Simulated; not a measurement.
System: GdAlGa, space group P-6m2.

Symmetry: P-6m2, No. 187, hexagonal system. Conventional cell: a = 4.450 Å, b = 4.450 Å, c = 3.714 Å, α = 90.00°, β = 90.00°, γ = 120.00°. Gd has 6 Ga at 3.17 Å and 6 Al at 3.17 Å nearest. Al has 3 Ga at 2.57 Å and 6 Gd at 3.17 Å nearest. Nearest to Ga lie 3 Al at 2.57 Å and 6 Gd at 3.17 Å. Farther neighbours are not listed.

```xyz
6
Lattice="4.4499 0.0000 0.0000 -4.4499 7.7075 0.0000 0.0000 0.0000 3.7145" Properties=species:S:1:pos:R:3 pbc="T T T"
Gd    2.2250    1.2846    0.0000
Gd    0.0000    5.1383    0.0000
Al    0.0000    0.0000    1.8572
Al   -2.2250    3.8537    1.8572
Ga    0.0000    2.5692    1.8572
Ga   -2.2250    6.4229    1.8572
```

Computed with an electronic-structure code: PBEsol with U = 6 eV on Gd f; plane-wave spin-polarised DFT, collinear, default PAW files, self-consistent single point. Run with cutoff 420 eV, 10×5×10 k-mesh, Fermi-Dirac occupations, smearing width 0.1 eV, search for lower states off, initial order antiferro q=(0,1/2,0) +-, supercell matrix ([1, 0, 0], [0, 2, 0], [0, 0, 1]), start orbitals atoms, PAW set soft 2, starting moments 7 -7 0 0 0 0 μB. Functional: PBEsol with U = 6 eV on Gd f. The cell is a computed entry of a database, at its computed volume; whether it is the phase that this substance takes at low temperature was not checked, so the results belong to this structure alone. The program's own search for lower states was off in the run that this rests on. The 4f shell is half filled, so it carries no orbital moment to first order.

Question: Predict the site moment.

By Hund's rule a half-filled 4f shell holds seven parallel spins, so Gd carries about 7 μB. Opposed moments of equal size cancel, so the cell has no net moment. Symmetry leaves 3 kinds of site among the 6 atoms, and equivalent atoms carry values of equal size. Of the site moment by atom, the largest in size is 7.14 μB, on Gd1.

Site moment by atom:

```csv
atom,site moment (μB)
Gd1,7.14
Gd2,-7.14
Al3,0.00
Al4,0.00
Ga5,0.00
Ga6,0.00
```

Cost of the run (SCF, PBEsol+U, spin-polarised, GdAlGa, 6 atoms, k-mesh 10×5×10, cutoff 420 eV): 38 s of wall time on 4 threads of Arm Neoverse V2, shared host.

[Logs and program files are shortened in this print: banners, set-up blocks, solver, clock and traceback lines can be left out without a mark of their own.]

[Logs are printed without paths, hosts, clocks, repeated set-up lines and the standing remarks that a program may print on its own settings, such as how far it seeks lower states.]

[Hosts, paths, dates, database ids (printed as entryN), source tags and the programs' standing remarks are cut or masked in the printed files.]

[Where a cell is said to come from a database of computed structures, the database is the Materials Project.]
